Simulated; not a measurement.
## The substitutional impurity C_N in GaN (P6_3mc) at charge +1

How does the lattice of GaN (P6_3mc) respond to C_N at charge +1, and which states lie at the filling edge? The model is a cell of 72 host atoms with 1 N taken out and 1 C put in.

Program: an electronic-structure code. Level of theory: plane-wave PAW DFT, r2SCAN; relaxation and single points of a defect supercell at fixed charge in a uniform background. Results are calculated unless marked as measured.

## 1. The structure

The cell holds 72 atoms: 36 Ga, 35 N and 1 C. Its edges and angles: a = 9.550 Å, b = 9.550 Å, c = 10.368 Å, α = 90.0°, β = 90.0°, γ = 120.0°. It derives from GaN (space group P6_3mc). Nearest the centre at fractional (0.556, 0.444, 0.438): C35 at 0.00 Å, Ga26 at 1.95 Å, Ga58 at 1.95 Å, Ga34 at 1.95 Å, Ga33 at 1.95 Å, N28 at 3.18 Å, N32 at 3.18 Å, N60 at 3.18 Å. The cell carries charge +1.

Structure file:

```xyz
72
Lattice="9.5498 0.0000 0.0000 -4.7749 8.2704 0.0000 0.0000 0.0000 10.3677" Properties=species:S:1:pos:R:3 pbc="T T T"
Ga    1.5916    0.9189    2.5873
Ga    0.0000    1.8379    5.1792
N     1.5916    0.9189    4.5405
N     0.0000    1.8379    1.9486
Ga    1.5916    0.9189    7.7711
Ga    0.0000    1.8379   10.3630
N     1.5916    0.9189    9.7243
N     0.0000    1.8379    7.1324
Ga    0.0000    3.6757    2.5873
Ga   -1.5916    4.5947    5.1792
N     0.0000    3.6757    4.5405
N    -1.5916    4.5947    1.9486
Ga    0.0000    3.6757    7.7711
Ga   -1.5916    4.5947   10.3630
N     0.0000    3.6757    9.7243
N    -1.5916    4.5947    7.1324
Ga   -1.5916    6.4325    2.5873
Ga   -3.1833    7.3515    5.1792
N    -1.5916    6.4325    4.5405
N    -3.1833    7.3515    1.9486
Ga   -1.5916    6.4325    7.7711
Ga   -3.1833    7.3515   10.3630
N    -1.5916    6.4325    9.7243
N    -3.1833    7.3515    7.1324
Ga    4.7749    0.9189    2.5873
Ga    3.1833    1.8379    5.1792
N     4.7749    0.9189    4.5405
N     3.1833    1.8379    1.9486
Ga    4.7749    0.9189    7.7711
Ga    3.1833    1.8379   10.3630
N     4.7749    0.9189    9.7243
N     3.1833    1.8379    7.1324
Ga    3.1833    3.6757    2.5873
Ga    1.5916    4.5947    5.1792
C     3.1833    3.6757    4.5405
N     1.5916    4.5947    1.9486
Ga    3.1833    3.6757    7.7711
Ga    1.5916    4.5947   10.3630
N     3.1833    3.6757    9.7243
N     1.5916    4.5947    7.1324
Ga    1.5916    6.4325    2.5873
Ga    0.0000    7.3515    5.1792
N     1.5916    6.4325    4.5405
N     0.0000    7.3515    1.9486
Ga    1.5916    6.4325    7.7711
Ga    0.0000    7.3515   10.3630
N     1.5916    6.4325    9.7243
N     0.0000    7.3515    7.1324
Ga    7.9582    0.9189    2.5873
Ga    6.3665    1.8379    5.1792
N     7.9582    0.9189    4.5405
N     6.3665    1.8379    1.9486
Ga    7.9582    0.9189    7.7711
Ga    6.3665    1.8379   10.3630
N     7.9582    0.9189    9.7243
N     6.3665    1.8379    7.1324
Ga    6.3665    3.6757    2.5873
Ga    4.7749    4.5947    5.1792
N     6.3665    3.6757    4.5405
N     4.7749    4.5947    1.9486
Ga    6.3665    3.6757    7.7711
Ga    4.7749    4.5947   10.3630
N     6.3665    3.6757    9.7243
N     4.7749    4.5947    7.1324
Ga    4.7749    6.4325    2.5873
Ga    3.1833    7.3515    5.1792
N     4.7749    6.4325    4.5405
N     3.1833    7.3515    1.9486
Ga    4.7749    6.4325    7.7711
Ga    3.1833    7.3515   10.3630
N     4.7749    6.4325    9.7243
N     3.1833    7.3515    7.1324
```

Known beforehand: the electronic dielectric constant, (5.83, 5.83, 6.02), and the static one, (10.10, 10.10, 11.19), computed on the host (DFPT, PBEsol, on the r2SCAN cell), and a cell off the functional's own equilibrium shifts the ionic part.

The cell's shortest repeat is 9.5 Å.

The run is spin-polarised, with the moment locked to 2 μB.

## 2. Relaxing the atoms, r2SCAN

Random displacements of about 0.05 Å break the site symmetry at the start, so that the relaxation can reach a distorted minimum if there is one. Forces are taken at one point at (¼, ¼, ¼). The cell holds 1 electron fewer than the neutral one, with a uniform background that keeps it neutral on the whole. The moment is locked at 2 μB to get this spin state; other moments, where tried, are runs of their own.

qp1_M2.relax/input.yaml reads:

```yaml
crystal:
  lattice:
    - [9.54981763, 0.0, 0.0]
    - [-4.77490882, 8.27038467, 0.0]
    - [0.0, 0.0, 10.36766323]
  atoms:
    - { symbol: Ga, position: [0.22222222, 0.11111111, 0.24955312] }
    - { symbol: Ga, position: [0.11111111, 0.22222222, 0.49955312] }
    - { symbol: "N", position: [0.22222222, 0.11111111, 0.43794688] }
    - { symbol: "N", position: [0.11111111, 0.22222222, 0.18794688] }
    - { symbol: Ga, position: [0.22222222, 0.11111111, 0.74955312] }
    - { symbol: Ga, position: [0.11111111, 0.22222222, 0.99955312] }
    - { symbol: "N", position: [0.22222222, 0.11111111, 0.93794688] }
    - { symbol: "N", position: [0.11111111, 0.22222222, 0.68794688] }
    - { symbol: Ga, position: [0.22222222, 0.44444444, 0.24955312] }
    - { symbol: Ga, position: [0.11111111, 0.55555556, 0.49955312] }
    - { symbol: "N", position: [0.22222222, 0.44444444, 0.43794688] }
    - { symbol: "N", position: [0.11111111, 0.55555556, 0.18794688] }
    - { symbol: Ga, position: [0.22222222, 0.44444444, 0.74955312] }
    - { symbol: Ga, position: [0.11111111, 0.55555556, 0.99955312] }
    - { symbol: "N", position: [0.22222222, 0.44444444, 0.93794688] }
    - { symbol: "N", position: [0.11111111, 0.55555556, 0.68794688] }
    - { symbol: Ga, position: [0.22222222, 0.77777778, 0.24955312] }
    - { symbol: Ga, position: [0.11111111, 0.88888889, 0.49955312] }
    - { symbol: "N", position: [0.22222222, 0.77777778, 0.43794688] }
    - { symbol: "N", position: [0.11111111, 0.88888889, 0.18794688] }
    - { symbol: Ga, position: [0.22222222, 0.77777778, 0.74955312] }
    - { symbol: Ga, position: [0.11111111, 0.88888889, 0.99955312] }
    - { symbol: "N", position: [0.22222222, 0.77777778, 0.93794688] }
    - { symbol: "N", position: [0.11111111, 0.88888889, 0.68794688] }
    - { symbol: Ga, position: [0.55555556, 0.11111111, 0.24955312] }
    - { symbol: Ga, position: [0.44444444, 0.22222222, 0.49955312] }
    - { symbol: "N", position: [0.55555556, 0.11111111, 0.43794688] }
    - { symbol: "N", position: [0.44444444, 0.22222222, 0.18794688] }
    - { symbol: Ga, position: [0.55555556, 0.11111111, 0.74955312] }
    - { symbol: Ga, position: [0.44444444, 0.22222222, 0.99955312] }
    - { symbol: "N", position: [0.55555556, 0.11111111, 0.93794688] }
    - { symbol: "N", position: [0.44444444, 0.22222222, 0.68794688] }
    - { symbol: Ga, position: [0.55555556, 0.44444444, 0.24955312] }
    - { symbol: Ga, position: [0.44444444, 0.55555556, 0.49955312] }
    - { symbol: C, position: [0.55555556, 0.44444444, 0.43794688] }
    - { symbol: "N", position: [0.44444444, 0.55555556, 0.18794688] }
    - { symbol: Ga, position: [0.55555556, 0.44444444, 0.74955312] }
    - { symbol: Ga, position: [0.44444444, 0.55555556, 0.99955312] }
    - { symbol: "N", position: [0.55555556, 0.44444444, 0.93794688] }
    - { symbol: "N", position: [0.44444444, 0.55555556, 0.68794688] }
    - { symbol: Ga, position: [0.55555556, 0.77777778, 0.24955312] }
    - { symbol: Ga, position: [0.44444444, 0.88888889, 0.49955312] }
    - { symbol: "N", position: [0.55555556, 0.77777778, 0.43794688] }
    - { symbol: "N", position: [0.44444444, 0.88888889, 0.18794688] }
    - { symbol: Ga, position: [0.55555556, 0.77777778, 0.74955312] }
    - { symbol: Ga, position: [0.44444444, 0.88888889, 0.99955312] }
    - { symbol: "N", position: [0.55555556, 0.77777778, 0.93794688] }
    - { symbol: "N", position: [0.44444444, 0.88888889, 0.68794688] }
    - { symbol: Ga, position: [0.88888889, 0.11111111, 0.24955312] }
    - { symbol: Ga, position: [0.77777778, 0.22222222, 0.49955312] }
    - { symbol: "N", position: [0.88888889, 0.11111111, 0.43794688] }
    - { symbol: "N", position: [0.77777778, 0.22222222, 0.18794688] }
    - { symbol: Ga, position: [0.88888889, 0.11111111, 0.74955312] }
    - { symbol: Ga, position: [0.77777778, 0.22222222, 0.99955312] }
    - { symbol: "N", position: [0.88888889, 0.11111111, 0.93794688] }
    - { symbol: "N", position: [0.77777778, 0.22222222, 0.68794688] }
    - { symbol: Ga, position: [0.88888889, 0.44444444, 0.24955312] }
    - { symbol: Ga, position: [0.77777778, 0.55555556, 0.49955312] }
    - { symbol: "N", position: [0.88888889, 0.44444444, 0.43794688] }
    - { symbol: "N", position: [0.77777778, 0.55555556, 0.18794688] }
    - { symbol: Ga, position: [0.88888889, 0.44444444, 0.74955312] }
    - { symbol: Ga, position: [0.77777778, 0.55555556, 0.99955312] }
    - { symbol: "N", position: [0.88888889, 0.44444444, 0.93794688] }
    - { symbol: "N", position: [0.77777778, 0.55555556, 0.68794688] }
    - { symbol: Ga, position: [0.88888889, 0.77777778, 0.24955312] }
    - { symbol: Ga, position: [0.77777778, 0.88888889, 0.49955312] }
    - { symbol: "N", position: [0.88888889, 0.77777778, 0.43794688] }
    - { symbol: "N", position: [0.77777778, 0.88888889, 0.18794688] }
    - { symbol: Ga, position: [0.88888889, 0.77777778, 0.74955312] }
    - { symbol: Ga, position: [0.77777778, 0.88888889, 0.99955312] }
    - { symbol: "N", position: [0.88888889, 0.77777778, 0.93794688] }
    - { symbol: "N", position: [0.77777778, 0.88888889, 0.68794688] }
  host:
    repeats: [3, 3, 2]
    atoms:
      - { symbol: Ga, position: [0.66666667, 0.33333333, 0.49910624] }
      - { symbol: Ga, position: [0.33333333, 0.66666667, 0.99910624] }
      - { symbol: "N", position: [0.66666667, 0.33333333, 0.87589376] }
      - { symbol: "N", position: [0.33333333, 0.66666667, 0.37589376] }
total_charge: 1
basis:
  ecutwfc: 500
  xc_grid: 2
hamiltonian:
  xc: r2scan
  pseudopotentials: { kind: paw, paw: { folder: soft_1 } }
kpoints:
  mp_grid: { grid: [1, 1, 1], shift: [0.25, 0.25, 0.25] }
magnetization:
  spin_polarized: true
  initial_magnetization: 2
  spin_locking: { lock_magnetization: hard }
scf:
  occupations: { method: fixed }
  max_iter: 80
output:
  forces: true
  charged_corrections:
    epsilon: [5.83, 5.83, 6.02]
    static_epsilon: [10.1, 10.1, 11.19]
    defect_position: [0.555556, 0.444444, 0.437947]
relax:
  f_tol: 0.02
  max_steps: 80
  random_displacement: { amplitude: 0.05, seed: 9640 }
checkpoint:
  write: "../qp1_M2.relax.run"
  compress: false
  write_wavefunctions: true
  write_every: 100000
```

On the command line:

```sh
$ dft run input.yaml --threads 4 --pin off --max-ram 15073MiB --backend cpu --events-out ev --progress --plain --runs-dir out
```

Numbers of over 12 decimals in the logs are rounded to 6 here.

Log:

```text
[... repeated set-up lines and file paths are left out, and long positions are rounded to six places ...]
Warning: This run holds its total moment fixed (magnetization.spin_locking.lock_magnetization: hard) and mixes its density by anderson or broyden (scf.mixing.algorithm, typed or taken by auto). [...]
Engine: dft, aarch64-unknown-linux-gnu
Pseudopotentials: kind: paw
Pseudopotential: Ga, paw, valence charge 13, recommended cutoff 500 eV (meta_gga), soft_1/Ga.paw
Pseudopotential: N, paw, valence charge 5, recommended cutoff 500 eV (meta_gga), soft_1/N.paw
Pseudopotential: C, paw, valence charge 4, recommended cutoff 500 eV (meta_gga), soft_1/C.paw
Functional definition: r2SCAN
  parameter k0 = 0.174
  parameter k1 = 0.065
  parameter a1 = 4.9479
  exchange = r2scan_x(k0 = k0, k1 = k1, a1 = a1)
  correlation = r2scan_c
Crystal: 72 atoms, lattice volume = 818.845 Å³
Basis set: ecut = 500 eV, 20899 PW (Γ), exchange–correlation on 144×144×160 points (8 copies of the dense FFT grid, shifted against one another)
Bands: 396, of which v1, the nominal top of the filled ones, is band 323 counted from 1 (322 counted from 0)
Symmetry: 1 space group operations
k-points: 1
Non-local potential: Ga, projectors of the file, l = 0: 2, l = 1: 2, l = 2: 3, l = 3: 1
Non-local potential: N, projectors of the file, l = 0: 2, l = 1: 2, l = 2: 1
Non-local potential: C, projectors of the file, l = 0: 2, l = 1: 2, l = 2: 1
PAW form: soft (Blöchl's): semilocal exchange-correlation on the pseudo side does not see the compensation charge
PAW frozen core: Ga, regenerated for the run's functional (the file was generated under x = pbe(κ = 0.804, μ = 0.219515), c = pbe(β = 0.066725))
PAW frozen core: N, regenerated for the run's functional (the file was generated under x = pbe(κ = 0.804, μ = 0.219515), c = pbe(β = 0.066725))
PAW frozen core: C, regenerated for the run's functional (the file was generated under x = pbe(κ = 0.804, μ = 0.219515), c = pbe(β = 0.066725))
PAW one-centre angular grid: Ga, 590 points (default); XC on 160 Gauss nodes
PAW one-centre angular grid: N, 302 points (default); XC on 160 Gauss nodes
PAW one-centre angular grid: C, 302 points (default); XC on 219 of its mesh's 2255 points in the sphere
Initial density: superposition of atomic densities (chi_scale 0.1, normalization cell, long waves kept (reshape's long-wave potential 0.26 eV rms))
Starting moments: Σ|m| = 2 μB on 72 of 72 sites
Initial wavefunctions: pseudopotential atomic-orbital guess
Functional: x = r2scan, c = r2scan; τ floored in thin density (d = 2e-4 eV/Å³)
SCF iter   1: F=—  HF=-150242.464319 eV  |F-HF|=—  |Δ(HF+E_count)|=         —  Δρ=6.01e-2 (↑5.89e-2 ↓6.01e-2)  dr2=9.79e1  dr2_τ=2.49e0  dr2_m=1.13e-1  M=2.000 μB ∫|m|=2.055 μB  β_m=1.20  ethr=3.10e-3  ⟨swp⟩=4.0  Hψ=2085  notcnv=0  defer=136
preconditioner: auto → Resta (q_TF=auto, 2.623 Å⁻¹)  ε∞=4.4  [insulator: Δε(μ)=0.166 eV  Ē_g=17.868 eV  n_scr=236 (ndim 8)  ℏωp=33.0 eV  f_vac=0.000  ε∞_Penn≈4.4]
spin=Collinear: Resta preconditioning applied to the charge; magnetization (m = ρ↑ − ρ↓) channel mixes plain (no charge-response kernel on spin).
SCF iter   2: F=—  HF=-150225.809456 eV  |F-HF|=—  |Δ(HF+E_count)|=    1.67e1  Δρ=3.84e-2 (↑3.84e-2 ↓3.74e-2)  dr2=3.58e1  dr2_τ=1.30e-1  dr2_m=1.50e-2  M=2.000 μB ∫|m|=2.373 μB  β_m=1.20  ethr=3.10e-3  ⟨swp⟩=2.0  Hψ=1493  notcnv=0  defer=140  κ⁻¹=1.0e0(r=1)
SCF iter   3: F=—  HF=-150222.577326 eV  |F-HF|=—  |Δ(HF+E_count)|=    3.23e0  Δρ=1.89e-2 (↑1.62e-2 ↓1.89e-2)  dr2=6.56e0  dr2_τ=4.72e-2  dr2_m=1.29e-1  M=2.000 μB ∫|m|=2.597 μB  β_m=1.20  ethr=3.10e-3  ⟨swp⟩=2.5  Hψ=1308  notcnv=0  defer=139  κ⁻¹=9.7e-2(r=2)
SCF iter   4: F=—  HF=-150222.431915 eV  |F-HF|=—  |Δ(HF+E_count)|=   1.45e-1  Δρ=1.24e-2 (↑1.22e-2 ↓1.24e-2)  dr2=3.52e0  dr2_τ=1.91e-2  dr2_m=3.96e-3  M=2.000 μB ∫|m|=2.436 μB  β_m=1.20  ethr=1.02e-3  ⟨swp⟩=2.0  Hψ=1091  notcnv=0  defer=138  κ⁻¹=1.4e-2(r=3)
SCF iter   5: F=—  HF=-150222.335205 eV  |F-HF|=—  |Δ(HF+E_count)|=   9.67e-2  Δρ=7.77e-3 (↑3.78e-3 ↓7.77e-3)  dr2=1.76e0  dr2_τ=2.07e-2  dr2_m=7.70e-2  M=2.000 μB ∫|m|=2.393 μB  β_m=1.20  ethr=5.46e-4  ⟨swp⟩=2.5  Hψ=1062  notcnv=0  defer=142  κ⁻¹=3.0e-3(r=4)
SCF iter   6: F=—  HF=-150222.269227 eV  |F-HF|=—  |Δ(HF+E_count)|=   6.60e-2  Δρ=3.91e-3 (↑3.27e-3 ↓3.91e-3)  dr2=3.87e-1  dr2_τ=3.47e-3  dr2_m=5.70e-3  M=2.000 μB ∫|m|=2.332 μB  β_m=1.20  ethr=2.73e-4  ⟨swp⟩=2.0  Hψ=1060  notcnv=0  defer=142  κ⁻¹=2.2e-3(r=5)
SCF iter   7: F=—  HF=-150222.286791 eV  |F-HF|=—  |Δ(HF+E_count)|=   1.76e-2  Δρ=1.75e-3 (↑1.75e-3 ↓1.62e-3)  dr2=4.79e-2  dr2_τ=3.15e-4  dr2_m=1.04e-3  M=2.000 μB ∫|m|=2.350 μB  β_m=1.20  ethr=5.99e-5  ⟨swp⟩=2.0  Hψ=1240  notcnv=0  defer=142  κ⁻¹=2.4e-4(r=6)
SCF iter   8: F=—  HF=-150222.303563 eV  |F-HF|=—  |Δ(HF+E_count)|=   1.68e-2  Δρ=1.24e-3 (↑1.11e-3 ↓1.24e-3)  dr2=2.22e-2  dr2_τ=1.22e-4  dr2_m=2.91e-4  M=2.000 μB ∫|m|=2.358 μB  β_m=1.20  ethr=7.41e-6  ⟨swp⟩=2.0  Hψ=1060  notcnv=0  defer=142  κ⁻¹=9.3e-5(r=7)
SCF iter   9: F=—  HF=-150222.312235 eV  |F-HF|=—  |Δ(HF+E_count)|=   8.67e-3  Δρ=3.60e-4 (↑3.23e-4 ↓3.60e-4)  dr2=3.87e-3  dr2_τ=3.99e-5  dr2_m=1.29e-4  M=2.000 μB ∫|m|=2.357 μB  β_m=1.20  ethr=3.44e-6  ⟨swp⟩=2.0  Hψ=1269  notcnv=0  defer=142  κ⁻¹=2.8e-5(r=8)
[...]
relax step   5: F+E_penalty+E_count = -150224.09499236 eV  Δ(F+E_penalty+E_count) = -1.220e-2 eV  max|allowed force component| = 2.118e-2 eV/Å  Δτ_max = 0.0215 Å  (11 SCF iters, accepted)
[...]
relax step   6: F+E_penalty+E_count = -150224.09513416 eV  Δ(F+E_penalty+E_count) = -1.418e-4 eV  max|allowed force component| = 1.767e-2 eV/Å  Δτ_max = 0.0020 Å  (8 SCF iters, accepted)
NSCF: frozen V_eff on 1 k-points
the band table was solved once a step of the walk had ended and its energy, with any forces and stress, was formed, with the checks that follow a solve (2976 applications of the Hamiltonian). They found nothing against the state; [...]
iter 1 solved again at ethr=3.86e-12 eV; its pass at ethr=3.10e-3 eV (dr2=2.49e-8 eV) is discarded
SCF iter   1: F=—  HF=-150224.095134 eV  |F-HF|=—  |Δ(HF+E_count)|=         —  Δρ=1.02e-6 (↑8.75e-7 ↓1.02e-6)  dr2=2.48e-8  dr2_τ=2.10e-10  dr2_m=6.46e-10  M=2.000 μB ∫|m|=2.301 μB  β_m=1.20  ethr=3.86e-12  ⟨swp⟩=2.5  Hψ=2747  notcnv=0
SCF iter   2: F=-150224.095134 eV  HF=-150224.095134 eV  |F-HF|=2.88e-9  |Δ(HF+E_count)|=   3.41e-9  Δρ=6.09e-7 (↑6.09e-7 ↓6.07e-7)  dr2=1.10e-8  dr2_τ=6.40e-11  dr2_m=4.60e-11  M=2.000 μB ∫|m|=2.301 μB  ethr=3.83e-12  ⟨swp⟩=3.0  Hψ=1448  notcnv=0
SCF 7 converged in 2 iterations: F = -150224.095134 eV  dr2 = 1.10e-8
NSCF: frozen V_eff on 1 k-points
the band table was solved once a step of the walk had ended and its energy, with any forces and stress, was formed, with the checks that follow a solve (2232 applications of the Hamiltonian). They found nothing against the state; [...]
SCF converged after 2 iterations
Stability not checked: this state was not tested for a lower state beside it, because the mixer in use, unlike msr1, does not test its closes by its own steps (another_mixer; see scf.mixing.algorithm and scf.lower_state_search)
Magnetization: 2.0000 μB (324.0000 up, 322.0000 down)
Absolute magnetization: 2.3016 μB (∫|ρ↑−ρ↓|, with the PAW one-centre terms)
Spin contamination: 0.0112 ħ² per cell (⟨S²⟩ above its minimum at these occupations)
Per-site moments (μB) at R_I (Å): [(-2.904196291339312e-5, 0.800365), (0.000172859, 0.801346), (0.011515, 0.792312), [... 69 left out ...]
Free energy (F): -150224.095134 eV
Harris-Foulkes:  -150224.095134 eV  (|F-HF|=2.88e-9)
Internal energy: -150224.095134 eV  (E = F + TS)
E sigma→0 (E₀):  -150224.095134 eV
Fermi energy:    9.130713 (↑ 9.130713, ↓ 9.087304) eV
--- Per-component energies (eV) ---
  E_band       = -552.086410
  E_kinetic    = 8597.087443
  E_local      = -50949.174021  (includes V_loc(G=0)·N_el)
  E_nonlocal   = -1923.105927
  E_hartree    = 32355.353345
  E_xc         = -4148.783370
  E_vxc        = -5007.446696  (∫ρ·V_xc dr)
  E_paw        = -77056.367352  (= ΣΔE_a)
  E_vpaw       = -16252.715111  (= ΣTr[D̂ρ^β])
  E_aug_tail   = 0.000868  (compensation charges beyond the density's cutoff)
  E_vtau       = 272.559116  (kinetic-family band-sum trace: ∫τ·v_τ [+ j·A + Jᵃ·Aᵃ] dr)
  E_ewald      = -57074.536227
  E_core_change = -24.569894  (= ΣΔE_core)
  E_smearing   = -0.000000  (= −TS)
  E_closure    = 0.000000  (closes the sum)
  E_deformation_potential = 18.108961  (in the stress; not in F)
  Σ components = -150224.095134   (vs F -150224.095134, Δ=0.00e0)
--- Forces (eV/Å), atoms counted from 1 ---
  atom   1  Ga     0.00079507     0.00323894     0.00097019
  atom   2  Ga    -0.00169083     0.00256758     0.00027947
  [... 23 atoms left out ...]
  atom  26  Ga    -0.00321231     0.01086029     0.00265097
  [... 1 atom left out ...]
  atom  28  N      0.00067785    -0.00146758     0.00137171
  [... 3 atoms left out ...]
  atom  32  N      0.00155077    -0.00168941    -0.00353272
  atom  33  Ga     0.00190195     0.00376334    -0.00099236
  atom  34  Ga    -0.00782788     0.00191443     0.00486112
  atom  35  C      0.00549131    -0.01768891     0.00052352
  atom  36  N      0.00177425    -0.00149759     0.00040948
  [... 21 atoms left out ...]
  atom  58  Ga     0.00312637     0.00182015    -0.00187296
  [... 1 atom left out ...]
  atom  60  N     -0.00234399    -0.00197943    -0.00120471
  [... 3 atoms left out ...]
  atom  64  N     -0.00075554    -0.00271968    -0.00026812
  [... 8 atoms left out ...]
  max |Σ_I F_I| component: 1.12e-2 eV/Å
--- Charged-cell corrections in eV (Makov–Payne, q = +1.000 e, ε = [10.100, 10.100, 11.190]) ---
  F (periodic)     = -150224.095134  (uncorrected; the corrections below are reported, never added to it)
  E_corr1          = +0.209877  (monopole, q²α_M/2ε̄L, of the cell on which ε is isotropic)
  F Makov-Payne    = -150223.885257  (F + E_corr1; no measured alignment; for a localised charge, not one spread in a band: unchecked)
  no potential alignment in this run, which stands beside a crystal: run the host's input off dft write-host-input, and read the two finished runs by dft place-levels (neither reads a slab, a wire or a sheet, whose cell leaves a vacuum)
--- Band table (eV) ---
  k-point 0 ↑: bands = ["-7.1522", "-6.9524", "-6.9382", "-6.8674", [... 388 left out ...] "18.5556", "18.5876", "18.6610", "18.8733"]
  k-point 0 ↓: bands = ["-7.1102", "-6.9088", "-6.8924", "-6.8210", [... 388 left out ...] "18.6399", "18.6840", "18.7390", "18.8876"]
--- Relaxed structure (6 steps of the walk, 5 accepted, 0 SCFs on fresh bases) ---
  F+E_penalty+E_count = -150224.09513416 eV   max|allowed force component| = 1.767e-2 eV/Å
  atoms:
    - { symbol: Ga, position: [0.220170, 0.108980, 0.249238] }
    - { symbol: Ga, position: [0.109383, 0.221126, 0.499872] }
    [... 23 atoms left out ...]
    - { symbol: Ga, position: [0.436947, 0.215339, 0.498752] }
    [... 1 atom left out ...]
    - { symbol: N, position: [0.442594, 0.219105, 0.186702] }
    [... 3 atoms left out ...]
    - { symbol: N, position: [0.443449, 0.221029, 0.687915] }
    - { symbol: Ga, position: [0.554135, 0.441180, 0.241780] }
    - { symbol: Ga, position: [0.440055, 0.560312, 0.502393] }
    - { symbol: C, position: [0.557345, 0.443647, 0.440622] }
    - { symbol: N, position: [0.443963, 0.554701, 0.188194] }
    [... 21 atoms left out ...]
    - { symbol: Ga, position: [0.783056, 0.562830, 0.500902] }
    [... 1 atom left out ...]
    - { symbol: N, position: [0.777962, 0.555170, 0.188063] }
    [... 3 atoms left out ...]
    - { symbol: N, position: [0.779538, 0.556690, 0.689473] }
    [... 8 atoms left out ...]
```

The job ended after 6.8 min (4 threads of Arm Neoverse V2, shared host; peak memory 4.9 GiB; 27 min of CPU time).

[end of part 1 of 2]

[Logs are printed without paths, hosts, clocks, repeated set-up lines and the standing remarks that a program may print on its own settings, such as how far it seeks lower states.]

[Hosts, paths, dates, database ids (printed as entryN), source tags and the programs' standing remarks are cut or masked in the printed files.]

[A defect's name tells the site on which it was built; relaxed atoms can leave that site.]

[For some hosts the program warned that the k-mesh of the response run may be too coarse for force constants and the static dielectric constant; such warnings are not shown here.]
